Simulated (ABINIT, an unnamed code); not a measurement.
## InAs: heat capacity C_V against temperature, fitted and tested on a withheld row

The database entry behind the starting cell differs from later determinations by our own check (about 0.4 % short), so it need not match the best structure at ambient conditions.

System: InAs, 1 In and 1 As in the cell, space group F-43m. Cell as run: a = 4.186, b = 4.186, c = 4.186 Å, angles 60.0, 60.0, 60.0°, 2 atoms.

Method: DFT LDA, scalar-relativistic, plane waves, HGH norm-conserving pseudopotentials (ABINIT 10.8.3). Settings shared by all rows: cutoff 20 Ha, 10×10×10 k-mesh, nonlocal form spherical harmonics, Gaussian occupations, smearing width 0.01 Ha, 2×2×2 q-mesh, DOS mesh 13×13×13. On other potentials, and in a cell that was not relaxed for them, the second run differs strongly on some modes. ABINIT HGH and the unnamed code, PseudoDojo differ by 13.7 cm⁻¹ in the root mean square and by 20.0 cm⁻¹ at most, 9.1 % of the highest mode compared (acoustic modes at Γ left out; ABINIT's values are those before the sum rule); the two use different potentials, and the cell was not relaxed for the second set. These are harmonic frequencies at zero temperature: anharmonic shifts and linewidths and thermal expansion are left out.

Harmonic thermodynamic functions per atom, summed over the density of states scaled to three modes an atom; melting is ignored.

Results; the value marked ? is withheld:

```csv
temperature (K),heat capacity C_V (J/mol-atom/K)
0,0.00
50,8.78
100,16.72
200,22.25
300,23.68
400,24.22
500,?
600,24.62
700,24.70
800,24.76
900,24.80
1000,24.82
```

What heat capacity C_V should the row at temperature = 500 K hold? Fit a suitable law to the other rows.

**Law.** At high temperature the harmonic heat capacity approaches 3R as C_V = 3R (1 − Θ²/20T² + b/T⁴), a parabola in 1/T², with Θ the second-moment Debye temperature. Only rows above 0.85 × 3R are used. In symbols, C_V = c0 + c1 w + c2 w², w = 10⁴/T², with heat capacity C_V in J/mol-atom/K.

**Fit.** Least squares on 8 rows gives c0 = 24.9422, c1 = -11.8197 and c2 = 4.2026.

```csv
temperature (K),w,computed,fit,computed − fit
200,0.25,22.25,22.250,0.000
300,0.11111,23.68,23.681,-0.001
400,0.0625,24.22,24.220,0.000
600,0.027778,24.62,24.617,0.003
700,0.020408,24.70,24.703,-0.003
800,0.015625,24.76,24.759,0.001
900,0.012346,24.80,24.797,0.003
1000,0.01,24.82,24.824,-0.004
```

The intercept, 24.94, stands against 3R = 24.94 J/(mol K). From the linear term, Θ = √(−20 × 10⁴ c1 / c0) = 308 K.

**Prediction.** At temperature = 500 K, w = 0.04, so the law predicts 24.476 J/mol-atom/K. The computed value is 24.47 J/mol-atom/K, within one unit of its last digit of the prediction. The row lies between fitted rows, so this is an interpolation. The miss is of the size of the rounding of the printed values.

Wall times in the study that this comes from, which may hold more runs than are used here (ABINIT, LDA, InAs, 2 atoms, k-mesh 10×10×10, cutoff 20 Ha), on shared hosts:

| run | q-mesh | hardware | wall time |
| --- | --- | --- | --- |
| single point | – | 4 MPI ranks of Arm Neoverse V1 | 4.7 s |
| phonons by linear response | 2×2×2 | 4 MPI ranks of Arm Neoverse V1 | 6.3 min |
| phonon density of states | 2×2×2 | 1 thread of Arm Neoverse V1 | 0.6 s |

Each time is that of one step. Some steps read the files of earlier runs, which need not all be listed here.

[Host names and launcher messages were left out of these logs when they were recorded.]

[Logs are printed without paths, hosts, clocks, repeated set-up lines and the standing remarks that a program may print on its own settings, such as how far it seeks lower states.]

[Hosts, paths, dates, database ids (printed as entryN), source tags and the programs' standing remarks are cut or masked in the printed files.]
